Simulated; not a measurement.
# Angle-resolved view of the (001) face of SnS2 (6-atom slab), part 3 of 4

Wanted: the bands by layer, the work function or ionisation potential, and valence spectra of the (001) face of SnS2 (6-atom slab).

DFT, PBE, plane-wave PAW, default files, scalar-relativistic (the session's first sound run).

So far, gap on the k-mesh (eV): step 2 (the crystal that the slab is cut from) 1.42.

### 4. Bands by layer (continued)

Table of broadened DOS, unweighted empty DOS by E, zero at the valence-band maximum; read off at these points:

E (eV), broadened DOS, unweighted empty DOS (states/eV/cell) and a bar:
```
    -0.94       0.00 
    -0.84       0.00 
    -0.64       0.00 
    -0.54       0.00 
    -0.34       0.00 
    -0.24       0.00 
    -0.04       0.00 
     0.06       0.00 
     0.26       0.00 
     0.36       0.00 
     0.56       0.00 
     0.66       0.00 
     0.86       0.00 
     0.96       0.01 
     1.16       0.09 #
     1.26       0.18 ##
     1.46       0.54 #####
     1.56       0.81 #######
     1.76       1.38 #############
     1.86       1.64 ###############
     2.06       2.19 ####################
     2.16       2.50 #######################
     2.36       3.03 ############################
     2.46       3.18 ##############################
     2.56       3.23 ##############################
     2.66       3.18 ##############################
     2.76       3.00 ############################
     2.96       2.21 #####################
     3.06       1.65 ###############
     3.26       0.65 ######
     3.36       0.34 ###
     3.56       0.08 #
     3.66       0.06 #
     3.86       0.11 #
     3.96       0.16 ##
     4.16       0.34 ###
     4.26       0.46 ####
     4.46       0.89 ########
     4.56       1.27 ############
```

The spectra weight each projected shell by its atomic cross section (Dirac–Hartree–Slater) and angular factor, for unpolarised light with the analyser at 60° from the beam. Broadening, on top of any smearing of the DOS itself: a Gaussian of 0.2 eV and a Lorentzian of 0.05 eV plus 0.03 times the binding energy (full widths), Fermi edge at 300 K. Each atom is damped by exp[−depth/(λ cos θ)], θ = 45° from the normal, λ from the universal curve. Curves are cut 10 eV under the photon energy, above any shell that the free atom's threshold puts out of reach, or at the lower edge of the window: 22.8 eV at 40.8 eV, 22.8 eV at 1486.7 eV and 22.8 eV at 9251.7 eV. Dipole terms alone, which is rough above 3 keV; no background, satellites or final-state effects.

Share of each shell in the spectrum's area (%), by photon energy:

```csv
shell,40.8 eV,1486.7 eV,9251.7 eV
S 3s,6.6,8.4,22.0
S 3p,9.7,5.3,2.5
Sn 5s,0.5,1.8,13.1
Sn 5p,1.2,1.7,6.2
Sn 4d,82.1,82.8,56.2
```

Regions along c: top from 13.1 to 19.3 Å, middle from 9.8 to 12.0 Å. The middle region lies between layers and holds no atom.

States with weight above 0.08 nearest the zero at K of the zone, within the window kept, -7.0 to 5.7 eV (levels that the program groups as degenerate share a row):

```
E (eV)  weight, total  weight, top  weight, middle
 -6.92           1.00         0.38            0.02
 -3.80           2.00         0.61            0.28
 -3.53           2.00         0.69            0.15
 -3.36           1.00         0.28            0.10
 -3.17           1.00         0.28            0.06
 -1.06           2.00         0.61            0.42
 -0.53           2.00         0.58            0.34
  2.27           1.00         0.30            0.20
  2.78           1.00         0.32            0.11
  5.61           2.00         0.70            0.35
```

States with weight above 0.08 nearest the zero at Γ of the zone, within the window kept, -7.0 to 5.7 eV (levels that the program groups as degenerate share a row):

```
E (eV)  weight, total  weight, top  weight, middle
 -1.47           1.00         0.30            0.24
 -0.54           1.00         0.32            0.22
 -0.52           2.00         0.50            0.18
 -0.47           2.00         0.63            0.12
 -0.15           2.00         0.64            0.14
 -0.08           2.00         0.52            0.17
  2.25           1.00         0.34            0.09
  2.87           1.00         0.34            0.09
  3.87           1.00         0.30            0.06
  3.89           1.00         0.33            0.06
```

States with weight above 0.08 nearest the zero at M of the zone, within the window kept, -7.0 to 5.7 eV (levels that the program groups as degenerate share a row):

| E (eV) | weight, total | weight, top | weight, middle |
| --- | --- | --- | --- |
| -2.44 | 1.00 | 0.29 | 0.25 |
| -2.29 | 1.00 | 0.30 | 0.06 |
| -2.20 | 1.00 | 0.33 | 0.04 |
| -1.98 | 1.00 | 0.34 | 0.15 |
| -0.79 | 1.00 | 0.29 | 0.26 |
| -0.59 | 1.00 | 0.32 | 0.18 |
| -0.43 | 1.00 | 0.28 | 0.11 |
| -0.25 | 1.00 | 0.26 | 0.09 |
| 1.45 | 1.00 | 0.32 | 0.11 |
| 1.62 | 1.00 | 0.34 | 0.11 |

The largest force component on a free atom is 0.019 eV/Å, so the atoms are at rest for these settings too.

### 5. With spin–orbit coupling

This step: DFT, PBE, plane-wave PAW, default files, with spin-orbit coupling.

Spin–orbit coupling splits and shifts levels of heavy atoms, so the bands are solved again with spinors.

Contents of input.yaml:

```yaml
crystal:
  lattice:
    - [3.639, 0.0, 0.0]
    - [-1.8195, 3.1514664444, 0.0]
    - [0.0, 0.0, 21.802]
  atoms:
    - { symbol: S, position: [0.6666666667, 0.3333333333, 0.7048883799] }
    - { symbol: Sn, position: [0.0, 0.0, 0.6361686061] }
    - { symbol: S, position: [0.3333333333, 0.6666666667, 0.567287405] }
    - { symbol: S, position: [0.6666666667, 0.3333333333, 0.432712595] }
    - { symbol: Sn, position: [0.0, 0.0, 0.3638313939] }
    - { symbol: S, position: [0.3333333333, 0.6666666667, 0.2951116201] }
kpoints:
  mp_grid: { grid: [12, 12, 1] }
  band_path:
    path:
      - [0.3333333333333, 0.3333333333333, 0.0]
      - [0.0, 0.0, 0.0]
      - [0.5, 0.0, 0.0]
      - [0.3333333333333, 0.3333333333333, 0.0]
    npoints: 20
scf:
  occupations: { method: fermi_dirac, width: 0.02 }
  n_extra_bands: 16
hamiltonian:
  xc: pbe
  pseudopotentials: { kind: paw_fr }
output:
  forces: true
  write_potential: true
  volumetric_format: []
  fatbands: true
magnetization:
  noncollinear: true
  spin_orbit: true
```

The run is started by

```console
> dft run input.yaml --threads 2 --pin off --max-ram 4096MiB --backend cpu --events-out ev --progress --plain --runs-dir out
```

Numbers of over 12 decimals in the logs are rounded to 6 here.

The program printed:

```text
[...]
non-collinear run that drives no moment, with spin-orbit: no starting moment large enough to seed its density (crystal.atoms[].spin), no starting occupations that ask for one, no magnetisation constraint and no magnetic field, so the semilocal B_xc is pinned to zero
Crystal: 6 atoms, lattice volume = 250.029 Å³
Basis set: ecut = 420 eV, 4789 PW (Γ), exchange–correlation on 50×50×300 points (8 copies of the dense FFT grid, shifted against one another)
Bands: 68, of which v1, the nominal top of the filled ones, is band 52 counted from 1 (51 counted from 0)
Symmetry: 12 space group operations + 12 with time reversal
[...]
k-points: 19 of 144
Projection manifold: j_resolved (fully-relativistic pseudo-atomic orbitals)
[...]
SCF iter   1: F=—  HF=-15664.163560 eV  |F-HF|=—  |Δ(HF+E_count)|=         —  Δρ=3.12e-2  dr2=3.52e0  dr2_m=0.00e0 (ungated)  ethr=3.10e-3  |M|=0.00e0 ∫|m|=0.00e0 μB  |m|>n=0.0e0 m-floor=0.0e0 τ_xc=0.0e0  β_m=0.30  ⟨swp⟩=8.5  Hψ=3499  notcnv=0  defer=30
[...]
spin=Noncollinear: Resta preconditioning applied to the charge; magnetization (m_x, m_y, m_z) channels mix plain (no charge-response kernel on spin).
SCF iter   2: F=—  HF=-15663.373246 eV  |F-HF|=—  |Δ(HF+E_count)|=   7.90e-1  Δρ=1.92e-2  dr2=9.52e-1  dr2_m=0.00e0 (ungated)  ethr=3.10e-3  |M|=0.00e0 ∫|m|=0.00e0 μB  |m|>n=0.0e0 m-floor=0.0e0 τ_xc=0.0e0  β_m=0.46  ⟨swp⟩=2.7  Hψ=1048  notcnv=0  defer=224
[...]
SCF iter   9: F=-15663.171038 eV  HF=-15663.171038 eV  |F-HF|=6.65e-9  |Δ(HF+E_count)|=   7.36e-8  Δρ=1.76e-6  dr2=6.12e-9  dr2_m=0.00e0 (ungated)  ethr=1.92e-10  |M|=0.00e0 ∫|m|=0.00e0 μB  |m|>n=0.0e0 m-floor=0.0e0 τ_xc=0.0e0  ⟨swp⟩=20.1  Hψ=6423  notcnv=0
SCF 1 converged in 9 iterations: F = -15663.171038 eV  dr2 = 6.12e-9
[...]
WARN: The input density's exchange-correlation potential varies sharply where the density is thin. Do not read a vacuum level from v_tot or v_xc, or from such a field of the output density. On a cell that repeats whose density bears no net charge and no dipole along the vacuum's axis use v_es (v_loc + v_h of the components); under efield.dipole_correction with no amplitude use v_es + v_field, which holds any external [...]
SCF converged after 9 iterations
Magnetization: |M| = 0.0000 μB,  M = (+0.0000, +0.0000, +0.0000) μB
Absolute magnetization: 0.0000 μB (∫|m|)
  site 0: m = (+0.0000, +0.0000, +0.0000) μB, |m| = 0.0000 μB  (R = 1.06 Å)
  site 1: m = (+0.0000, +0.0000, +0.0000) μB, |m| = 0.0000 μB  (R = 1.06 Å)
  site 2: m = (+0.0000, +0.0000, +0.0000) μB, |m| = 0.0000 μB  (R = 1.07 Å)
  site 3: m = (+0.0000, +0.0000, +0.0000) μB, |m| = 0.0000 μB  (R = 1.07 Å)
  site 4: m = (+0.0000, +0.0000, +0.0000) μB, |m| = 0.0000 μB  (R = 1.06 Å)
  site 5: m = (+0.0000, +0.0000, +0.0000) μB, |m| = 0.0000 μB  (R = 1.06 Å)
Free energy (F): -15663.171038 eV
[...]
Internal energy: -15663.171038 eV  (E = F + TS)
E sigma→0 (E₀):  -15663.171038 eV
Fermi energy:    1.190825 eV
[...]
--- Forces (eV/Å), atoms counted from 1 ---
  atom   1  S      0.00000000    -0.00000000     0.01499605
  atom   2  Sn     0.00000000     0.00000000     0.00563093
  atom   3  S      0.00000000     0.00000000     0.13053075
  atom   4  S     -0.00000000    -0.00000000    -0.13053075
  atom   5  Sn    -0.00000000    -0.00000000    -0.00563093
  atom   6  S      0.00000000     0.00000000    -0.01499605
  max |Σ_I F_I| component: 1.89e-17 eV/Å
--- Band table (eV; the first three rows and the last of 19) ---
  k-point 0: bands = [... 48 lower, 0.3430, 0.3430, 0.3906, 0.3906, 2.7007, 2.7007, 3.3281, 3.3281, ... 12 higher]
  k-point 1: bands = [... 48 lower, 0.3534, 0.3534, 0.4331, 0.4331, 3.0665, 3.0665, 3.4630, 3.4630, ... 12 higher]
  k-point 2: bands = [... 48 lower, 0.3420, 0.3420, 0.4521, 0.4521, 3.3058, 3.3058, 3.4820, 3.4820, ... 12 higher]
  k-point 18: bands = [... 48 lower, -0.0902, -0.0902, -0.0783, -0.0783, 2.7189, 2.7189, 3.2304, 3.2304, ... 12 higher]
```

The job ended after 2.7 min (2 threads of Intel Xeon Platinum 8259CL at 2.50GHz (Skylake/Cascade Lake), shared host; peak memory 1.4 GiB; 5.3 min of CPU time).

This step gave:

```
free energy                                                         : -15663.1710 eV
Fermi energy                                                        : 1.191 eV
gap on the k-mesh                                                   : 1.456 eV
gap on the path                                                     : 1.452 eV
least direct gap on the path                                        : 1.708 eV
valence top on path                                                 : 0.004 eV
ionisation potential, upper face                                    : 6.657 eV
upper vacuum level less the lowest empty level (Kohn–Sham affinity) : 5.201 eV
ionisation potential, lower face                                    : 6.657 eV
```

The electronic bands at the labelled points (eV, zero at the valence-band maximum; v1 is the highest filled band, c1 the lowest empty one):

```csv
point,v4,v3,v2,v1,c1,c2,c3,c4
K,-0.54,-0.54,-0.53,-0.53,2.27,2.27,2.78,2.78
halfway,-0.54,-0.54,-0.16,-0.16,2.83,2.83,2.84,2.84
Γ,-0.11,-0.11,-0.06,-0.06,2.25,2.25,2.88,2.88
halfway,-0.20,-0.20,-0.06,-0.06,2.40,2.40,2.70,2.70
M,-0.43,-0.43,-0.25,-0.25,1.46,1.46,1.63,1.63
halfway,-0.63,-0.63,-0.43,-0.43,2.19,2.19,2.30,2.30
K,-0.54,-0.54,-0.53,-0.53,2.27,2.27,2.78,2.78
```

Side by side:

```
                                                                quantity  this run  base run  difference
                                   ionisation potential, upper face (eV)    6.6569    6.6607    -0.00380
upper vacuum level less the lowest empty level (Kohn–Sham affinity) (eV)    5.2007    5.2067    -0.00600
                                                  gap on the k-mesh (eV)    1.4562    1.4540     0.00222
```

On this path the gap is indirect, 1.45 eV, with the valence top between Γ and M and the conduction bottom at M. The least direct gap is 1.71 eV.

### 6. Core levels by total-energy differences

This step: DFT, PBE, plane-wave PAW, default files, scalar-relativistic.

System of this step: SnS2. The cell holds 24 atoms: 16 S and 8 Sn. Its edges and angles: a = 7.278 Å, b = 7.278 Å, c = 21.802 Å, α = 90.0°, β = 90.0°, γ = 120.0°. It derives from SnS2. How the cell was made: stoichiometric; both faces alike. Regions: L1, 4 atoms (4 S); L2, 4 atoms (4 Sn); L3, 4 atoms (4 S); rest, 12 atoms (8 S and 4 Sn). Vacuum lies along c.

XPS shifts tell sites apart. Each chosen atom gets a core hole in a self-consistent pass of its own, in a cell repeated 2×2×1 to part the hole from its images.

Contents of input.yaml:

```yaml
crystal:
  lattice:
    - [7.278, 0.0, 0.0]
    - [-3.639, 6.3029328888, 0.0]
    - [0.0, 0.0, 21.802]
  atoms:
    - { symbol: S, position: [0.3333333333, 0.1666666667, 0.7048883799] }
    - { symbol: S, position: [0.3333333333, 0.6666666667, 0.7048883799] }
    - { symbol: S, position: [0.8333333333, 0.1666666667, 0.7048883799] }
    - { symbol: S, position: [0.8333333333, 0.6666666667, 0.7048883799] }
    - { symbol: Sn, position: [0.0, 0.0, 0.6361686061] }
    - { symbol: Sn, position: [0.0, 0.5, 0.6361686061] }
    - { symbol: Sn, position: [0.5, 0.0, 0.6361686061] }
    - { symbol: Sn, position: [0.5, 0.5, 0.6361686061] }
    - { symbol: S, position: [0.1666666667, 0.3333333333, 0.567287405] }
    - { symbol: S, position: [0.1666666667, 0.8333333333, 0.567287405] }
    - { symbol: S, position: [0.6666666667, 0.3333333333, 0.567287405] }
    - { symbol: S, position: [0.6666666667, 0.8333333333, 0.567287405] }
    - { symbol: S, position: [0.3333333333, 0.1666666667, 0.432712595] }
    - { symbol: S, position: [0.3333333333, 0.6666666667, 0.432712595] }
    - { symbol: S, position: [0.8333333333, 0.1666666667, 0.432712595] }
    - { symbol: S, position: [0.8333333333, 0.6666666667, 0.432712595] }
    - { symbol: Sn, position: [0.0, 0.0, 0.3638313939] }
    - { symbol: Sn, position: [0.0, 0.5, 0.3638313939] }
    - { symbol: Sn, position: [0.5, 0.0, 0.3638313939] }
    - { symbol: Sn, position: [0.5, 0.5, 0.3638313939] }
    - { symbol: S, position: [0.1666666667, 0.3333333333, 0.2951116201] }
    - { symbol: S, position: [0.1666666667, 0.8333333333, 0.2951116201] }
    - { symbol: S, position: [0.6666666667, 0.3333333333, 0.2951116201] }
    - { symbol: S, position: [0.6666666667, 0.8333333333, 0.2951116201] }
kpoints:
  mp_grid: { grid: [3, 3, 1] }
scf:
  occupations: { method: fermi_dirac, width: 0.02 }
  n_extra_bands: 8
hamiltonian:
  xc: pbe
  pseudopotentials: { kind: paw }
output:
  forces: true
  write_potential: true
  volumetric_format: []
  core_levels:
    shells: { S: "2p", Sn: "3d" }
    counted_from: conduction_bottom
    add_spin: false
```

The program printed:

```text
[...]
Crystal: 24 atoms, lattice volume = 1000.118 Å³
Basis set: ecut = 420 eV, 19405 PW (Γ), exchange–correlation on 100×100×300 points (8 copies of the dense FFT grid, shifted against one another)
Bands: 112, of which v1, the nominal top of the filled ones, is band 104 counted from 1 (103 counted from 0)
Symmetry: 48 space group operations
[...]
k-points: 3 of 9
[...]
SCF iter   1: F=—  HF=-62635.460365 eV  |F-HF|=—  |Δ(HF+E_count)|=         —  Δρ=1.11e-3  dr2=6.07e-2  ethr=1.77e-3  ⟨swp⟩=9.0  Hψ=1775  notcnv=0
[...]
SCF iter   8: F=-62635.449182 eV  HF=-62635.449182 eV  |F-HF|=9.59e-9  |Δ(HF+E_count)|=   6.52e-7  Δρ=8.81e-7  dr2=1.13e-8  ethr=4.81e-11  ⟨swp⟩=15.7  Hψ=2962  notcnv=0
SCF 1 converged in 8 iterations: F = -62635.449182 eV  dr2 = 1.13e-8
[...]
── core hole 1/3: 2p of S 0 ──
── 2p of S 0: 161.501 eV over the cell without the hole, in 14 iterations ──
── core hole 2/3: 3d of Sn 4 ──
── 3d of Sn 4: 485.322 eV over the cell without the hole, in 20 iterations ──
── core hole 3/3: 2p of S 8 ──
── 2p of S 8: 161.486 eV over the cell without the hole, in 14 iterations ──
SCF converged after 8 iterations
Free energy (F): -62635.449182 eV
[...]
Internal energy: -62635.449182 eV  (E = F + TS)
E sigma→0 (E₀):  -62635.449182 eV
Fermi energy:    1.187094 eV
[...]
--- Forces (eV/Å), atoms counted from 1 ---
  atom   1  S     -0.00000000    -0.00000000     0.01308440
  atom   2  S     -0.00000000    -0.00000000     0.01308440
  atom   3  S      0.00000000    -0.00000000     0.01308440
  atom   4  S     -0.00000000    -0.00000000     0.01308440
  atom   5  Sn     0.00000000     0.00000000     0.00447333
  atom   6  Sn    -0.00000000     0.00000000     0.00447333
  atom   7  Sn     0.00000000     0.00000000     0.00447333
  atom   8  Sn     0.00000000     0.00000000     0.00447333
  atom   9  S     -0.00000000     0.00000000     0.13305922
  atom  10  S      0.00000000     0.00000000     0.13305922
  atom  11  S      0.00000000     0.00000000     0.13305922
  atom  12  S     -0.00000000     0.00000000     0.13305922
  atom  13  S      0.00000000    -0.00000000    -0.13305922
  atom  14  S     -0.00000000    -0.00000000    -0.13305922
  atom  15  S      0.00000000    -0.00000000    -0.13305922
  atom  16  S      0.00000000    -0.00000000    -0.13305922
  atom  17  Sn    -0.00000000    -0.00000000    -0.00447333
  atom  18  Sn    -0.00000000    -0.00000000    -0.00447333
  atom  19  Sn     0.00000000    -0.00000000    -0.00447333
  atom  20  Sn     0.00000000    -0.00000000    -0.00447333
  atom  21  S     -0.00000000     0.00000000    -0.01308440
  atom  22  S     -0.00000000     0.00000000    -0.01308440
  atom  23  S      0.00000000     0.00000000    -0.01308440
  atom  24  S      0.00000000     0.00000000    -0.01308440
  max |Σ_I F_I| component: 5.90e-17 eV/Å
--- Band table (eV) ---
  k-point 0: bands = [... 100 lower, 0.3010, 0.3010, 0.3699, 0.3699, 1.9064, 1.9064, 1.9064, 2.0773, ... 4 higher]
  k-point 1: bands = [... 100 lower, 0.1419, 0.3016, 0.3444, 0.4537, 2.3598, 2.6158, 2.7319, 2.7319, ... 4 higher]
  k-point 2: bands = [... 100 lower, -0.0808, 0.2912, 0.2912, 0.2912, 2.7184, 3.2299, 3.2850, 3.2850, ... 4 higher]
--- Core levels from the conduction bottom, as differences alone (as output.core_levels.counted_from types it; a hole's nearest image at 7.3 Å) ---
  the holes have no spin, as output.core_levels.add_spin types it
  atom         alike  shell      binding/eV   shift/eV difference/eV images/eV   SCF
  S 0              8     2p               –     +0.000       161.501         –    14
  Sn 4             8     3d               –     +0.000       485.322         –    20
  S 8              8     2p               –     -0.014       161.486         –    14
  the dataset of S with a 2p hole: scattering error 0.001 eV (0.001 eV in the local channel); free atom: scalar-relativistic, large and small components
  the two lines of S's 2p: 2p1/2 +0.804 eV and 2p3/2 -0.402 eV off its levels, 1 : 2 in strength
  the dataset of Sn with a 3d hole: scattering error 0.004 eV; free atom: scalar-relativistic, large and small components
  the two lines of Sn's 3d: 3d3/2 +5.041 eV and 3d5/2 -3.361 eV off its levels, 2 : 3 in strength
```

Run time: 1.7 min. Hardware: 2 threads; peak memory 1.9 GiB.

This step gave:

```
free energy                                                         : -62635.4492 eV
Fermi energy                                                        : 1.187 eV
symmetry operations                                                 : 48
gap on the k-mesh                                                   : 1.453 eV
ionisation potential, upper face                                    : 6.656 eV
upper vacuum level less the lowest empty level (Kohn–Sham affinity) : 5.204 eV
ionisation potential, lower face                                    : 6.656 eV
```

Each level is the free energy with the hole less that without it. The electron stays in the lowest empty state, so these are excitation energies, not binding energies. The hole's nearest image is 7.3 Å away, and the holes carry no spin, so absolute levels are rough.

```csv
atom,region,shell,level (eV),shift (eV),"potential at nucleus, shift (V)",j lines (eV),doubts
S1,layer 1,2p,161.50,+0.01,-0.00,162.31 / 161.10,-
Sn5,layer 2,3d,485.32,-,+0.00,490.36 / 481.96,-
S9,layer 3,2p,161.49,+0.00,+0.00,162.29 / 161.08,-
```

Levels of p, d and f shells are means over their two j lines, weighted by degeneracy; the splitting comes from the atom's own solve. Shifts count from the last listed atom of each element. With the electron kept in the cell, its attraction to the hole differs by site and enters these shifts. A higher potential at the nucleus binds core electrons more tightly, so that column is a rough initial-state shift.

The S 2p lines of the listed atoms alone (other atoms of the cell aren't counted), as Gaussians 0.5 eV wide, no depth weighting. Intensity against S 2p level; read off at these points:

| S 2p level (eV) | intensity (%) |
| --- | --- |
| 160.10 | 0.00189 |
| 160.20 | 0.0151 |
| 160.30 | 0.0981 |
| 160.40 | 0.504 |
| 160.50 | 2.08 |
| 160.60 | 6.92 |
| 160.70 | 18.3 |
| 160.80 | 39.1 |
| 160.90 | 66.7 |
| 161.00 | 91.2 |
| 161.09 | 100.0 |
| 161.10 | 99.9 |
| 161.20 | 87.7 |
| 161.30 | 61.8 |
| 161.40 | 34.9 |
| 161.50 | 15.8 |
| 161.60 | 5.94 |
| 161.70 | 2.61 |
| 161.80 | 3.60 |
| 161.90 | 8.72 |
| 162.00 | 18.7 |
| 162.10 | 32.4 |
| 162.20 | 44.9 |
| 162.30 | 50.0 |
| 162.40 | 44.6 |
| 162.50 | 31.8 |
| 162.60 | 18.2 |
| 162.70 | 8.38 |
| 162.80 | 3.07 |
| 162.90 | 0.909 |
| 163.00 | 0.215 |
| 163.10 | 0.0404 |
| 163.20 | 0.00618 |

(Part 3 of 4 ends here.)

[Logs are printed without paths, hosts, clocks, repeated set-up lines and the standing remarks that a program may print on its own settings, such as how far it seeks lower states.]

[Hosts, paths, dates, database ids (printed as entryN), source tags and the programs' standing remarks are cut or masked in the printed files.]

[Maps of the electrostatic potential energy from the program leave out the sawtooth potential of an applied field or a dipole correction, so their vacuum need not be flat; work functions include it.]
